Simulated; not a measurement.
# O_i (7-fold void) (+1) in a 64-atom cell of Li3VO4 (Pmn2_1), part 2 of 2

How does the lattice of Li3VO4 (Pmn2_1) respond to O_i (7-fold void) at charge +1, and which states lie at the filling edge? The model is a cell of 64 host atoms with 1 O put in.

Plane-wave PAW DFT, PBEsol; relaxation and single points of a defect supercell at fixed charge in a uniform background.

So far: Set-up; Relaxation, PBEsol.

### 2. Relaxation, PBEsol (continued)

Level of this step: plane-wave PAW DFT, PBEsol; relaxation of all atoms of a defect supercell at fixed charge in a uniform background.

Step by step:

```csv
step,energy less that of the first step (eV),largest force component (eV/Å)
1,0.0000,3.2552
2,-1.0945,1.6544
3,-1.4733,1.0422
4,-2.0606,2.3355
5,-2.7366,3.2654
6,-3.2795,2.9701
7,-3.3678,5.5291
8,-3.7812,1.5540
9,-3.9070,0.5141
10,-3.9356,0.4801
11,-3.9554,0.1676
12,-3.9583,0.0828
13,-3.9592,0.0466
14,-3.9594,0.0632
15,-3.9597,0.0127
16,-3.9597,0.0128
```

The atoms that moved most (Å, from the sites as typed, ahead of the random displacement, the mean shift of all atoms taken out):

```csv
atom,dx,dy,dz,length
O65,-0.016,-1.217,-0.638,1.374
O37,0.026,-0.596,0.036,0.598
Li21,0.003,-0.439,-0.277,0.520
Li9,-0.243,0.182,-0.180,0.353
Li5,0.235,0.176,-0.172,0.340
O58,-0.001,0.034,0.164,0.167
V28,0.002,0.014,0.156,0.157
Li24,0.000,0.002,0.123,0.123
```

The largest force component ends at 0.0128 eV/Å, within the tolerance of 0.02 eV/Å. The energy fell by 3.96 eV, counted from the randomly displaced start.

Neighbours of O65 at the end:

```csv
atom,distance (Å)
O37,1.345
Li9,2.027
V28,2.040
Li5,2.044
O51,2.700
O47,2.716
O43,2.742
O36,2.758
```

Among the atoms that came to bonding distance: O37–O65 1.34 Å (from 2.05).

### 3. Levels and charges at this geometry

The relaxed structure is kept and the sampling changed to a 2×2×2 shifted mesh. This run also reports how far each state near the gap is spread, and the spin density at the nuclei.

The sampling is now a 2×2×2 shifted mesh.

File qp1_M1.point/input.yaml:

```yaml
crystal:
  checkpoint: "../qp1_M1.relax.run"
  host: checkpoint
total_charge: 1
basis:
  ecutwfc: 420
  xc_grid: 2
hamiltonian:
  xc: pbesol
kpoints:
  mp_grid: { grid: [2, 2, 2], shift: [0.5, 0.5, 0.5] }
magnetization:
  spin_polarized: true
  initial_magnetization: 1
  spin_locking: { lock_magnetization: hard }
scf:
  occupations: { method: fermi_dirac, width: 0.01 }
  max_iter: 60
output:
  forces: true
  eigenvalues: true
  charged_corrections:
    epsilon: [3.25, 3.13, 3.33]
    static_epsilon: [6.65, 6.29, 7.7]
    defect_position: [0.655866, 0.388351, 0.267515]
  eigenstates: { localisation: true }
  populations: true
  efg: {}
checkpoint:
  read: "../qp1_M1.relax.run"
  write: "../qp1_M1.point.run"
  compress: false
  write_wavefunctions: false
  write_every: 100000
```

Command:

```sh
> dft run input.yaml --threads 4 --pin off --max-ram 7536MiB --backend cpu --events-out ev --progress --plain --runs-dir out
```

Numbers of over 12 decimals in the logs are rounded to 6 here.

The program printed:

```text
[...]
crystal.checkpoint: the structure is that of <dir>, a `relax` run, at its step 16: its result, under pbesol at a charge of 1 e; 65 atoms read, 0 with a starting moment; crystal.structure_sha256 for this input is
[...]
Crystal: 65 atoms, lattice volume = 670.475 Å³
Basis set: ecut = 420 eV, 13091 PW (Γ), exchange–correlation on 144×144×144 points (8 copies of the dense FFT grid, shifted against one another)
Bands: 252, of which v1, the nominal top of the filled ones, is band 187 counted from 1 (186 counted from 0)
Symmetry: 1 space group operations
[...]
k-points: 4 of 8 (time reversal used)
[...]
Starting moments: Σ|m| = 1 μB on 65 of 65 sites; this step starts from the density that it was given
[...]
SCF iter   8: F=-46534.257711 eV  HF=-46534.257711 eV  |F-HF|=1.30e-8  |Δ(HF+E_count)|=   1.67e-8  Δρ=9.77e-7 (↑8.28e-7 ↓9.77e-7)  dr2=2.57e-8  dr2_m=6.47e-10  M=1.000 μB ∫|m|=1.116 μB  ethr=2.68e-11  ⟨swp⟩=3.0  Hψ=4752  notcnv=0
SCF 1 converged in 8 iterations: F = -46534.257711 eV  dr2 = 2.57e-8
[...]
SCF converged after 8 iterations
Stability checked in part: among states of this total moment the steps that led to this state did not find it unstable. No probe was made; neither looks for a lower state of another moment (fixed_total_moment; see scf.lower_state_search)
Magnetization: 1.0000 μB (187.0000 up, 186.0000 down)
Absolute magnetization: 1.1191 μB (∫|ρ↑−ρ↓|, with the PAW one-centre terms)
[...]
Per-site moments (μB) at R_I (Å): [(5.089992367631715e-5, 0.800505), (-9.619677860857246e-5, 0.800084), (3.192667206889304e-6, 0.796760), [... 62 left out ...]
Free energy (F): -46534.257711 eV
[...]
Internal energy: -46534.257711 eV  (E = F + TS)
E sigma→0 (E₀):  -46534.257711 eV
Fermi energy:    3.572767 (↑ 4.912975, ↓ 3.572766) eV
[...]
--- Forces (eV/Å), atoms counted from 1 ---
  atom   1  Li     0.00266411     0.00130584    -0.00085807
  atom   2  Li     0.00095800     0.00204013    -0.00297279
  [... 1 atom left out ...]
  atom   4  Li     0.00642956     0.00214278     0.00045973
  [... 10 atoms left out ...]
  atom  15  Li    -0.00563198     0.00282456     0.00030017
  [... 7 atoms left out ...]
  atom  23  Li    -0.00015047     0.00242167    -0.00160695
  [... 4 atoms left out ...]
  atom  28  V     -0.00076082    -0.00286839    -0.00928373
  [... 7 atoms left out ...]
  atom  36  O      0.00108107     0.00426419    -0.00218201
  [... 6 atoms left out ...]
  atom  43  O      0.00014349     0.00170659    -0.00072623
  [... 3 atoms left out ...]
  atom  47  O      0.00234547    -0.00187195     0.00256577
  [... 3 atoms left out ...]
  atom  51  O     -0.00249303    -0.00157394     0.00380033
  [... 8 atoms left out ...]
  atom  60  O     -0.00104383     0.00470343     0.00417910
  [... 4 atoms left out ...]
  atom  65  O      0.00088884    -0.00690931    -0.00244535
  max |Σ_I F_I| component: 7.93e-5 eV/Å
--- PAW observables at the nuclei: V_zz in 10²¹ V/m², potentials from the cell's mean, atoms counted from 1 ---
  [... 6 lines on atoms farther from the defect left out ...]
  atom   4  Li V_zz =    -0.034484   η = 0.8851   by run symmetry: allowed
            electrostatic potential = -167.872540 V   contact ρ = 93.038014 e/Å³   contact ρ_s (e/Å³): all electrons -0.000391, valence -0.000390
  [... 20 lines on atoms farther from the defect left out ...]
  atom  15  Li V_zz =    -0.032965   η = 0.7938   by run symmetry: allowed
[...]
atom  23  Li V_zz =    -0.053015   η = 0.7347   by run symmetry: allowed
[...]
atom  28  V  V_zz =    +9.865829   η = 0.5477   by run symmetry: allowed
[...]
atom  36  O  V_zz =    -2.215574   η = 0.7693   by run symmetry: allowed
[...]
atom  43  O  V_zz =    -2.122782   η = 0.6971   by run symmetry: allowed
[...]
atom  47  O  V_zz =    +1.667385   η = 0.1777   by run symmetry: allowed
[...]
atom  51  O  V_zz =    +1.616178   η = 0.1682   by run symmetry: allowed
[...]
atom  60  O  V_zz =    +1.518565   η = 0.4612   by run symmetry: allowed
[...]
atom  65  O  V_zz =   +21.961854   η = 0.6133   by run symmetry: allowed
[...]
F Makov-Payne    = n/a  (the rows are of the electrons' constant alone; dft place-levels tells what screens the charge)
[...]
--- Band table (eV; the first three rows and the last of 8) ---
[...]
[... further k-points left out ...]
--- Löwdin populations: 65 sites ---
  site symbol       q [e]    m [muB]
     0     Li      2.2583    -0.0001
     1     Li      2.2580    -0.0002
  [... 1 atom left out ...]
     3     Li      2.2565    -0.0002
  [... 10 atoms left out ...]
    14     Li      2.2565    -0.0002
  [... 7 atoms left out ...]
    22     Li      2.2584    -0.0003
  [... 4 atoms left out ...]
    27      V     11.6632    -0.0214
  [... 7 atoms left out ...]
    35      O      6.7232     0.0032
  [... 6 atoms left out ...]
    42      O      6.7267     0.0038
  [... 3 atoms left out ...]
    46      O      6.8091     0.0201
  [... 3 atoms left out ...]
    50      O      6.8084     0.0180
  [... 8 atoms left out ...]
    59      O      6.8149     0.0007
  [... 4 atoms left out ...]
    64      O      6.2288     0.4180
  spilling = 0.005916 (of n_electrons = 373.000000)
```

Wall time 1.8 min (4 threads of Arm Neoverse V1, shared host); peak memory 3.7 GiB.

Reading the cycles: dr2 is the Hartree energy of the density residual (eV), the measure of convergence; HF is the Harris–Foulkes estimate of the energy, which meets the free energy F at convergence.

Under PBEsol at a 2×2×2 shifted mesh the largest force component on this structure is 0.04 eV/Å.

From eigenstates.tsv, first k-point; energies on the run's zero. The participation number counts the atoms that a state is spread over, of 65; bands count from 0.

```csv
spin,band,energy (eV),occupation,participation,largest share on,share
down,180,3.113,1.00,24.0,O60,0.09
down,181,3.127,1.00,27.5,O57,0.08
down,182,3.141,1.00,22.3,O41,0.09
down,183,3.166,1.00,22.6,O60,0.09
down,184,3.180,1.00,18.8,O34,0.10
down,185,3.316,1.00,13.0,O65,0.15
down,186,3.845,0.00,3.4,O37,0.39
down,187,6.631,0.00,2.1,V28,0.67
down,188,7.035,0.00,2.3,V28,0.65
down,189,7.352,0.00,7.2,V25,0.32
down,190,7.367,0.00,5.3,V25,0.39
up,181,3.107,1.00,25.2,O57,0.09
up,182,3.134,1.00,21.7,O44,0.09
up,183,3.135,1.00,30.2,O35,0.06
up,184,3.160,1.00,23.2,O60,0.10
up,185,3.171,1.00,17.6,O34,0.11
up,186,3.227,1.00,20.4,O59,0.10
up,187,6.608,0.00,2.1,V28,0.67
up,188,7.024,0.00,2.2,V28,0.65
up,189,7.345,0.00,7.9,V25,0.27
up,190,7.364,0.00,5.6,V25,0.37
up,191,7.399,0.00,8.4,V29,0.24
```

Under PBEsol at the first k-point of a 2×2×2 shifted mesh, the highest filled state is spin down, spread over 13 of 65 atoms, and the lowest empty one, 0.53 eV above it, is spin down, spread over 3 of 65 atoms.

Löwdin populations of the atoms near the centre, and their excess over far atoms of the same element, which can also hold differences between inequivalent host sites (the log counts sites from 0):

```csv
atom,distance from the centre (Å),electrons,excess
O65,1.37,6.229,-0.579
Li15,2.09,2.256,-0.002
Li4,2.10,2.256,-0.002
O51,2.10,6.808,0.001
O47,2.10,6.809,0.001
Li23,2.11,2.258,0.000
V28,2.33,11.663,-0.002
O60,2.46,6.815,0.007
```

The largest moments in the atoms' spheres: O37 0.28, O65 0.26, O49 0.04, O45 0.04, O47 0.02, O51 0.02 μB.

Contact couplings A = (2/3) μ0 ge μB gN μN ρs / (2S h), for each element's most abundant magnetic isotope:

```csv
atom,isotope,distance from the centre (Å),contact spin density (e/Å³),A (MHz)
V28,51V,2.33,-0.1000,-17.4
O37,17O,2.62,0.180,-16.1
O65,17O,1.37,0.147,-13.2
V32,51V,3.81,0.0634,11.1
V31,51V,3.81,0.0535,9.3
O47,17O,2.10,0.0610,-5.5
O51,17O,2.10,0.0505,-4.5
O49,17O,4.99,0.0447,-4.0
O45,17O,5.00,0.0402,-3.6
V29,51V,5.05,-0.0133,-2.3
```

### 4. Outcome

```json
{
 "charge": "+1",
 "total moment": "1.00 μB, locked in the input",
 "energy gained in the first finished relaxation of this state as set up": "3.96 eV, from the start as set up",
 "largest displacement from the places given at the start": "1.37 Å",
 "neighbours of O65": "O 1.34, Li 2.03, V 2.04, Li 2.04, O 2.70, O 2.72, O 2.74, O 2.76 Å",
 "highest filled state at the first k-point": "spin down, spread over 13 of 65 atoms",
 "lowest empty state at the first k-point": "0.53 eV above it, spin down, spread over 3 of 65 atoms",
 "largest moment in an atom's sphere": "0.28 μB on O37; 1 other comes within a tenth of that",
 "largest contact hyperfine coupling": "-17.4 MHz (51V, V28)"
}
```

What this shows: At charge +1 the cell relaxes by 3.96 eV from its start (a figure that depends in part on that start) in its first finished relaxation; after the last one (PBEsol) atoms stand up to 1.37 Å from the places given at the start; at the first k-point the highest filled state is spread over 13 of 65 atoms and the lowest empty one lies 0.53 eV above it. The energy fell by 3.960 eV from the randomly displaced start; against the sites as typed, O65 ends farthest off, by 1.37 Å, once the mean shift is taken out. O65 ends 1.37 Å from where it was put, so the defect's name tells the start alone. What this leaves open: PBEsol makes the gap too small and tends to spread out bound carriers.

[Logs are printed without paths, hosts, clocks, repeated set-up lines and the standing remarks that a program may print on its own settings, such as how far it seeks lower states.]

[Hosts, paths, dates, database ids (printed as entryN), source tags and the programs' standing remarks are cut or masked in the printed files.]

[A defect's name tells the site on which it was built; relaxed atoms can leave that site.]

[For some hosts the program warned that the k-mesh of the response run may be too coarse for force constants and the static dielectric constant; such warnings are not shown here.]
